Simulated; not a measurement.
# CaS (Oldhamite): what the settings do to the optical spectrum

How far do the settings move the optical read-outs of CaS (Oldhamite)? The cell comes from an older database entry, whose edges can differ from later determinations, mostly by under a per cent.

Method: DFT, PBE, plane-wave PAW, default files, scalar-relativistic, independent-particle optical response without local fields.

The database entry behind the starting cell differs from later determinations by our own check (0.1 to 0.3 % short, probably kX units), so it need not match the best structure at ambient conditions.

## Step 1: The starting structure

Symmetry: Fm-3m, No. 225, cubic system. The conventional cell has a = 5.686 Å, b = 5.686 Å, c = 5.686 Å, α = 90.00°, β = 90.00°, γ = 90.00°. Nearest to Ca lie 6 S at 2.84 Å. S has 6 Ca at 2.84 Å nearest. Farther neighbours and most contacts between anions are not listed.

## Step 2: Spectrum

With the density converged, the vertical transitions are summed over the zone.

Contents of input.yaml:

```yaml
crystal:
  lattice:
    - [0.0, 2.843, 2.843]
    - [2.843, 0.0, 2.843]
    - [2.843, 2.843, 0.0]
  atoms:
    - { symbol: Ca, position: [0.0, 0.0, 0.0] }
    - { symbol: S, position: [0.5, 0.5, 0.5] }
kpoints:
  mp_grid: { grid: [7, 7, 7] }
scf:
  occupations: { method: fixed }
hamiltonian:
  xc: pbe
  pseudopotentials: { kind: paw }
output:
  optics:
    e_range: [0, 20]
    de: 0.05
    sigma: 0.1
    nscf_kmesh: { grid: [9, 9, 9] }
    bands: auto
```

On the command line:

```
> dft run input.yaml --threads 2 --pin off --max-ram 5120MiB --backend cpu --events-out ev --progress --plain --runs-dir out
```

Numbers of over 12 decimals in the logs are rounded to 6 here.

The log of the run:

```text
[...]
Crystal: 2 atoms, lattice volume = 45.958 Å³
Basis set: ecut = 420 eV, 893 PW (Γ)
Bands: 12, of which v1, the nominal top of the filled ones, is band 8 counted from 1 (7 counted from 0)
[...]
Space group: Fm-3m (ITA 225), of the structure as read, at distance tolerance 3.6e-5 Å
k-points: 20 of 343
[...]
preconditioner: auto → none  [insulator: Δε(μ)=2.413 eV  Ē_g=16.329 eV  n_scr=14 (ndim 8)  ℏωp=20.5 eV  f_vac=0.000  ε∞_Penn≈2.6]
[...]
SCF 1 converged in 9 iterations: F = -2723.260443 eV  dr2 = 9.48e-12
[...]
SCF converged after 9 iterations
Free energy (F): -2723.260443 eV
[...]
Fermi energy:    6.018164 eV
[...]
(head of the table of spectra)
# eps_inf(xx yy zz) = 5.460140 5.460140 5.460140
# eps_inf_bands = all
# eps_inf_summed_bands(xx yy zz) = 5.450796 5.450796 5.450796
# eps_inf_completed(xx yy zz) = 5.460140 5.460140 5.460140
# k_sum = mesh_cells
# eps2_relative_error = 0.0030
# eps_inf_relative_error = 0.0037
# f_sum_n_eff(xx yy zz) = 12.290783 12.290783 12.290783 of n_electrons = 16.000000
# f_sum_n_eff_momentum_only(xx yy zz) = 13.360788 13.360788 13.360788
# n_bands = 41
# n_bands_set_by = photon_energy
# valid_up_to_ev = 36.875218
# evaluated_top_ev = 80.600000
# all_electron_strengths = true
# band_completion = completed
# lanczos_steps = 6
# wanted_up_to_ev = 29.300000
# change_inside_cells = 0.0001 (estimated)
```

The job ended after 11 s (2 threads of Arm Neoverse V2, shared host; peak memory 0.61 GiB).

Read-outs, printed or worked out from the files:

| Quantity | Value |
| --- | --- |
| electronic dielectric constant ε∞, mean over x, y and z (by symmetry where fewer were run) | 5.460 |
| absorption onset, first axis (α over 10⁴ cm⁻¹, or the direct gap if that lies higher) | 3.189 eV |
| main peak of Im epsilon, first axis | 6.245 eV |
| centre of weight of the strongest loss peak in the window | 17.28 eV |
| photocurrent from vertical transitions in a film 500 nm thick on a perfect mirror (two passes), AM1.5G, no front reflection, all carriers collected | 1.089 mA/cm² |
| least direct gap on the mesh | 3.189 eV |
| bands summed | 41 |
| spectra valid up to | 36.88 eV |
| program's estimate of the k-sum error in Im epsilon | 0.3 % |
| electrons in the f-sum | 12.29 |

The Im ε, any direction by photon energy; read off at these points:

photon energy (eV), Im ε, any direction and a bar:
```
     2.50       0.00 
     3.00       0.01 
     3.50       2.93 ###########
     4.00       4.35 ################
     4.50       5.64 ####################
     5.00       6.57 ########################
     5.50       6.99 #########################
     6.00       7.55 ###########################
     6.25       8.26 ##############################
     6.50       7.22 ##########################
     7.00       7.33 ###########################
     7.50       7.21 ##########################
     8.00       5.78 #####################
     8.50       3.62 #############
     9.00       3.38 ############
     9.50       1.79 ######
    10.00       1.33 #####
    10.50       1.67 ######
    11.00       1.55 ######
    11.35       2.45 #########
    11.50       2.29 ########
    12.00       2.44 #########
    12.50       1.55 ######
    13.00       0.95 ###
    13.50       0.96 ###
    14.00       0.87 ###
    14.50       0.85 ###
    15.00       0.45 ##
    15.50       0.61 ##
    16.00       0.45 ##
    16.50       0.39 #
    17.00       0.57 ##
    17.50       0.16 #
    18.00       0.15 #
    18.50       0.20 #
    19.00       0.13 
    19.50       0.12 
    20.00       0.11
```

## Step 3: Static response on the run's mesh, 8×8×8

A static field by perturbation theory: the induced potential is included, and the Born charges come with it.

This step: DFT, PBE, plane-wave PAW, default files, scalar-relativistic, static field response by perturbation theory with local fields.

input.yaml, the sections that differ from step 2:

```yaml
kpoints:
  mp_grid: { grid: [8, 8, 8] }
dielectric:
  field_mesh: kpoints
# crystal, scf, hamiltonian: as in step 2
# output: removed
```

The log of the run:

```text
[...]
Crystal: 2 atoms, lattice volume = 45.958 Å³
Basis set: ecut = 420 eV, 893 PW (Γ), exchange–correlation on 54×54×54 points (8 copies of the dense FFT grid, shifted against one another)
Bands: 12, of which v1, the nominal top of the filled ones, is band 8 counted from 1 (7 counted from 0)
[...]
k-points: 59 of 512 (irreducible under 8 space group operations, time reversal used)
[...]
SCF 1 converged in 9 iterations: F = -2723.260535 eV  dr2 = 9.39e-12
[...]
DFPT response loops at Γ: preconditioner auto → none (the input reference at scf.mixing.eps_inf says where Resta's filter doesn't serve); β = 0.50; Broyden in place of MSR1
SCF converged after 9 iterations
Free energy (F): -2723.260535 eV
[...]
Fermi energy:    6.018011 eV
[...]
ε∞ (high-frequency dielectric tensor):
[...]
```

It took 4.6 s on 2 threads; peak memory 0.36 GiB.

Numbers from this step:

* electronic dielectric constant ε∞, mean over x, y and z (by symmetry where fewer were run): 5.011

ε∞ with local fields:

```
5.01 0.00 0.00
0.00 5.01 0.00
0.00 0.00 5.01
```

Diagonal elements. Born, by row:

| atom | Z*xx (e) | Z*yy (e) | Z*zz (e) |
| --- | --- | --- | --- |
| Ca1 | 2.362 | 2.362 | 2.362 |
| S2 | -2.362 | -2.362 | -2.362 |

Mean Born charges are Ca +2.36 and S -2.36, against formal valences of +2 and -2. The largest lies a little above its ionic value.

## Step 4: Line shape, Fermi-Dirac derivative

Only the lines' width or shape changes, not the transitions.

This step: DFT, PBE, plane-wave PAW, default files, scalar-relativistic, independent-particle optical response without local fields.

input.yaml, the sections that differ from step 3:

```yaml
kpoints:
  mp_grid: { grid: [7, 7, 7] }
output:
  optics:
    e_range: [0, 20]
    de: 0.05
    sigma: 0.05
    scheme: fermi_dirac
    nscf_kmesh: { grid: [9, 9, 9] }
    bands: auto
# crystal, scf, hamiltonian: as in step 3
# dielectric: removed
```

The log of the run:

```text
[...]
Crystal: 2 atoms, lattice volume = 45.958 Å³
Basis set: ecut = 420 eV, 893 PW (Γ)
Bands: 12, of which v1, the nominal top of the filled ones, is band 8 counted from 1 (7 counted from 0)
[...]
k-points: 20 of 343
[...]
SCF 1 converged in 9 iterations: F = -2723.260443 eV  dr2 = 9.48e-12
[...]
SCF converged after 9 iterations
Free energy (F): -2723.260443 eV
[...]
Fermi energy:    6.018164 eV
[...]
(head of the table of spectra)
# eps_inf(xx yy zz) = 5.460586 5.460586 5.460586
# eps_inf_bands = all
# eps_inf_summed_bands(xx yy zz) = 5.451242 5.451242 5.451242
# eps_inf_completed(xx yy zz) = 5.460586 5.460586 5.460586
# k_sum = mesh_cells
# eps2_relative_error = 0.0025
# eps_inf_relative_error = 0.0037
# f_sum_n_eff(xx yy zz) = 12.290783 12.290783 12.290783 of n_electrons = 16.000000
# f_sum_n_eff_momentum_only(xx yy zz) = 13.360788 13.360788 13.360788
# n_bands = 41
# n_bands_set_by = photon_energy
# valid_up_to_ev = 36.675218
# evaluated_top_ev = 81.100000
# all_electron_strengths = true
# band_completion = completed
# lanczos_steps = 6
# wanted_up_to_ev = 29.300000
# change_inside_cells = 0.0001 (estimated)
```

The job ended after 14 s (2 threads; peak memory 0.59 GiB).

This step gave:

```
electronic dielectric constant ε∞, mean over x, y and z (by symmetry where fewer were run) : 5.461
main peak of Im epsilon, first axis                                                        : 6.242 eV
spectra valid up to                                                                        : 36.68 eV
program's estimate of the k-sum error in Im epsilon                                        : 0.25 %
```

The runs together. Table of Im ε by photon energy; read off at these points:

| photon energy (eV) | base run | line shape, Fermi-Dirac derivative |
| --- | --- | --- |
| 2.50 | 0 | 0 |
| 3.00 | 0.00872 | 0.0422 |
| 3.50 | 2.93 | 2.92 |
| 4.00 | 4.35 | 4.37 |
| 4.50 | 5.64 | 5.64 |
| 5.00 | 6.57 | 6.56 |
| 5.50 | 6.99 | 6.99 |
| 6.00 | 7.55 | 7.57 |
| 6.25 | 8.26 | 8.20 |
| 6.50 | 7.22 | 7.25 |
| 7.00 | 7.33 | 7.30 |
| 7.50 | 7.21 | 7.16 |
| 8.00 | 5.78 | 5.79 |
| 8.50 | 3.62 | 3.65 |
| 9.00 | 3.38 | 3.35 |
| 9.50 | 1.79 | 1.78 |
| 10.00 | 1.33 | 1.34 |
| 10.50 | 1.67 | 1.67 |
| 11.00 | 1.55 | 1.58 |
| 11.35 | 2.45 | 2.41 |
| 11.50 | 2.29 | 2.30 |
| 12.00 | 2.44 | 2.42 |
| 12.50 | 1.55 | 1.55 |
| 13.00 | 0.952 | 0.952 |
| 13.50 | 0.961 | 0.957 |
| 14.00 | 0.867 | 0.869 |
| 14.50 | 0.853 | 0.846 |
| 15.00 | 0.451 | 0.456 |
| 15.50 | 0.610 | 0.607 |
| 16.00 | 0.453 | 0.454 |
| 16.50 | 0.393 | 0.401 |
| 17.00 | 0.573 | 0.566 |
| 17.50 | 0.158 | 0.160 |
| 18.00 | 0.154 | 0.155 |
| 18.50 | 0.204 | 0.204 |
| 19.00 | 0.133 | 0.135 |
| 19.50 | 0.117 | 0.117 |
| 20.00 | 0.105 | 0.106 |

ε∞ stays at 5.46, the least direct gap stays at 3.19 eV, the onset stays at 3.19 eV and the main peak hardly moves (6.245 to 6.242 eV), at 1.3 times the base run's time.

## Step 5: Line width, 0.5 eV

The broadening is typed; it stands in for lifetimes and for the finite mesh, and it sets peak heights.

Changes to input.yaml since step 4:

```diff
@@ -19,4 +19,3 @@
     de: 0.05
-    sigma: 0.05
-    scheme: fermi_dirac
+    sigma: 0.5
     nscf_kmesh: { grid: [9, 9, 9] }
```

The log of the run:

```text
[...]
Crystal: 2 atoms, lattice volume = 45.958 Å³
Basis set: ecut = 420 eV, 893 PW (Γ)
Bands: 12, of which v1, the nominal top of the filled ones, is band 8 counted from 1 (7 counted from 0)
[...]
k-points: 20 of 343
[...]
SCF 1 converged in 9 iterations: F = -2723.260443 eV  dr2 = 9.48e-12
[...]
SCF converged after 9 iterations
Free energy (F): -2723.260443 eV
[...]
Fermi energy:    6.018164 eV
[...]
(head of the table of spectra)
# eps_inf(xx yy zz) = 5.476942 5.476942 5.476942
# eps_inf_bands = all
# eps_inf_summed_bands(xx yy zz) = 5.468207 5.468207 5.468207
# eps_inf_completed(xx yy zz) = 5.476942 5.476942 5.476942
# k_sum = mesh_cells
# eps2_relative_error = 0.0012
# eps_inf_relative_error = 0.0037
# f_sum_n_eff(xx yy zz) = 12.347513 12.347513 12.347513 of n_electrons = 16.000000
# f_sum_n_eff_momentum_only(xx yy zz) = 13.396540 13.396540 13.396540
# n_bands = 44
# n_bands_set_by = photon_energy
# valid_up_to_ev = 38.102424
# evaluated_top_ev = 84.100000
# all_electron_strengths = true
# band_completion = completed
# lanczos_steps = 5
# wanted_up_to_ev = 30.300000
# change_inside_cells = 0.0001 (estimated)
```

Elapsed: 6.9 s, on 2 threads; peak memory 0.46 GiB.

Numbers from this step:

* electronic dielectric constant ε∞, mean over x, y and z (by symmetry where fewer were run): 5.477
* main peak of Im epsilon, first axis: 6.195 eV
* centre of weight of the strongest loss peak in the window: 16.48 eV
* photocurrent from vertical transitions in a film 500 nm thick on a perfect mirror (two passes), AM1.5G, no front reflection, all carriers collected: 1.090 mA/cm²
* bands summed: 44
* spectra valid up to: 38.10 eV
* program's estimate of the k-sum error in Im epsilon: 0.12 %
* electrons in the f-sum: 12.35

The runs together. The Im ε by photon energy; read off at these points:

| photon energy (eV) | base run | line width, 0.5 eV |
| --- | --- | --- |
| 2.00 | 0 | 7.3e-4 |
| 2.50 | 0 | 0.0535 |
| 3.00 | 0.00872 | 0.728 |
| 3.50 | 2.93 | 2.60 |
| 4.00 | 4.35 | 4.39 |
| 4.50 | 5.64 | 5.59 |
| 5.00 | 6.57 | 6.41 |
| 5.50 | 6.99 | 7.02 |
| 6.00 | 7.55 | 7.49 |
| 6.20 | 8.22 | 7.55 |
| 6.25 | 8.26 | 7.55 |
| 6.50 | 7.22 | 7.43 |
| 7.00 | 7.33 | 7.11 |
| 7.50 | 7.21 | 6.78 |
| 8.00 | 5.78 | 5.65 |
| 8.50 | 3.62 | 4.07 |
| 9.00 | 3.38 | 3.04 |
| 9.50 | 1.79 | 1.97 |
| 10.00 | 1.33 | 1.51 |
| 10.50 | 1.67 | 1.63 |
| 11.00 | 1.55 | 1.85 |
| 11.35 | 2.45 | 2.12 |
| 11.50 | 2.29 | 2.21 |
| 12.00 | 2.44 | 2.16 |
| 12.50 | 1.55 | 1.57 |
| 13.00 | 0.952 | 1.06 |
| 13.50 | 0.961 | 0.935 |
| 14.00 | 0.867 | 0.888 |
| 14.50 | 0.853 | 0.755 |
| 15.00 | 0.451 | 0.567 |
| 15.50 | 0.610 | 0.543 |
| 16.00 | 0.453 | 0.479 |
| 16.50 | 0.393 | 0.470 |
| 17.00 | 0.573 | 0.433 |
| 17.50 | 0.158 | 0.230 |
| 18.00 | 0.154 | 0.169 |
| 18.50 | 0.204 | 0.183 |
| 19.00 | 0.133 | 0.153 |
| 19.50 | 0.117 | 0.119 |
| 20.00 | 0.105 | 0.104 |

ε∞ goes from 5.46 to 5.48, the least direct gap stays at 3.19 eV, the onset stays at 3.19 eV and the main peak goes from 6.25 to 6.20 eV, in 63 % of the base run's time.

## Step 6: A changed input

In this try the input is made faulty on purpose, to show what that does.

Changes to input.yaml since step 5:

```diff
@@ -12,2 +12,3 @@
   occupations: { method: fixed }
+  max_iter: 60
 hamiltonian:
@@ -19,4 +20,5 @@
     de: 0.05
-    sigma: 0.5
+    sigma: 0.1
     nscf_kmesh: { grid: [9, 9, 9] }
     bands: auto
+    scheme: voigt
```

The log of the run:

```text
Error: YAML parse error: error: line 24 column 5: unknown variant `voigt`, expected one of fermi_dirac, gaussian, methfessel_paxton
  --> <input>:24:5
   |
22 |     nscf_kmesh: { grid: [9, 9, 9] }
23 |     bands: auto
24 |     scheme: voigt
   |     ^ unknown variant `voigt`, expected one of fermi_dirac, gaussian, methfessel_paxton
```

The job ended after 0.01 s (2 threads; peak memory 0.09 GiB).

The run ended with an error.

The program's message: “Error: YAML parse error: error: line 24 column 5: unknown variant `voigt`, expected one of fermi_dirac, gaussian, methfessel_paxton”

The change that led to it: output.optics.scheme = "voigt".

The base run's input doesn't have this fault.

## Step 7: Static response, LDA

This step: DFT, LDA, plane-wave PAW, default files, scalar-relativistic, static field response by perturbation theory with local fields.

input.yaml, the sections that differ from step 6:

```yaml
scf:
  occupations: { method: fixed }
hamiltonian:
  xc: lda
  pseudopotentials: { kind: paw }
dielectric: {}
# crystal, kpoints: as in step 6
# output: removed
```

The log of the run:

```text
[...]
Crystal: 2 atoms, lattice volume = 45.958 Å³
Basis set: ecut = 420 eV, 893 PW (Γ), exchange–correlation on 54×54×54 points (8 copies of the dense FFT grid, shifted against one another)
Bands: 12, of which v1, the nominal top of the filled ones, is band 8 counted from 1 (7 counted from 0)
[...]
k-points: 40 of 343 (irreducible under 8 space group operations, time reversal used)
[...]
SCF 1 converged in 7 iterations: F = -2646.663539 eV  dr2 = 2.44e-11
[...]
Bands: 9, of which v1, the nominal top of the filled ones, is band 8 counted from 1 (7 counted from 0)
k-points: 60 of 512 (irreducible under 12 space group operations)
[...]
SCF 1 converged in 3 iterations: F = -2646.662436 eV  dr2 = 3.77e-8
[...]
SCF converged after 7 iterations
Free energy (F): -2646.663539 eV
[...]
Fermi energy:    5.789108 eV
[...]
ε∞ (high-frequency dielectric tensor):
[...]
solved inside a basis spanned on kpoints, on 8×8×8 k-points, its susceptibility summed on 12×12×12: ε∞ is read to err by 1.4e-2, Z* by 1.1e-2 e (field_mesh: kpoints solves on kpoints); Z* is corrected for what the basis lacks
```

Elapsed: 11 s, on 2 threads; peak memory 0.36 GiB.

Numbers from this step:

```
electronic dielectric constant ε∞, mean over x, y and z (by symmetry where fewer were run) : 5.215
```

ε∞ with local fields:

```
5.22 0.00 0.00
0.00 5.22 0.00
0.00 0.00 5.22
```

Diagonal elements. Born, by row:

| atom | Z*xx (e) | Z*yy (e) | Z*zz (e) |
| --- | --- | --- | --- |
| Ca1 | 2.364 | 2.364 | 2.364 |
| S2 | -2.364 | -2.364 | -2.364 |

The ε∞ with local fields is isotropic, 5.22.

## Step 8: Cost and result

Missteps, static runs and runs along another axis are left out of this table.

Times are for 2 threads of Arm Neoverse V2, shared host. The runs compared:

| no. | run | centre of weight of the strongest loss peak in the window (eV) | electronic dielectric constant ε∞, mean over x, y and z (by symmetry where fewer were run) | main peak of Im epsilon, first axis (eV) | absorption onset, first axis (α over 10⁴ cm⁻¹, or the direct gap if that lies higher) (eV) | time | memory (GiB) |
| --- | --- | --- | --- | --- | --- | --- | --- |
| 1 | spectrum | 17.28 | 5.460 | 6.245 | 3.189 | 11 s | 0.61 |
| 2 | line shape, Fermi-Dirac derivative | 17.28 | 5.461 | 6.242 | 3.189 | 14 s | 0.59 |
| 3 | line width, 0.5 eV | 16.48 | 5.477 | 6.195 | 3.189 | 6.9 s | 0.46 |

## Step 9: Outcome

```
electronic dielectric constant ε∞, mean over x, y and z (by symmetry where fewer were run) (independent particles)                                  : 5.46
absorption onset, first axis (α over 10⁴ cm⁻¹, or the direct gap if that lies higher)                                                               : 3.19 eV
main peak of Im epsilon, first axis                                                                                                                 : 6.25 eV
centre of weight of the strongest loss peak in the window, first axis                                                                               : 17.3 eV
photocurrent from vertical transitions in a film 500 nm thick on a perfect mirror (two passes), AM1.5G, no front reflection, all carriers collected : 1.09 mA/cm²
electronic dielectric constant ε∞, mean over x, y and z (by symmetry where fewer were run) (static response on the run's mesh, 8×8×8)               : 5.01
electronic dielectric constant ε∞, mean over x, y and z (by symmetry where fewer were run) (static response, LDA)                                   : 5.22
```

What this shows: ε∞ changes by under 1 % in “line width, 0.5 eV” and “line shape, Fermi-Dirac derivative”. Lines 0.1 eV wide carry a tail of absorption under the direct gap, past the threshold already at 3.10 eV. With local fields and the functional's kernel the static response is 5.01 against 5.46 for independent particles (-8 %). In the base spectrum excitons and phonon-assisted transitions are missing, and so are local fields; PBE gaps are as a rule too small, which pulls the onset down and ε∞ up. In the base run ε includes the program's bounded estimate of what the bands above those summed add.

[Logs are printed without paths, hosts, clocks, repeated set-up lines and the standing remarks that a program may print on its own settings, such as how far it seeks lower states.]

[Hosts, paths, dates, database ids (printed as entryN), source tags and the programs' standing remarks are cut or masked in the printed files.]
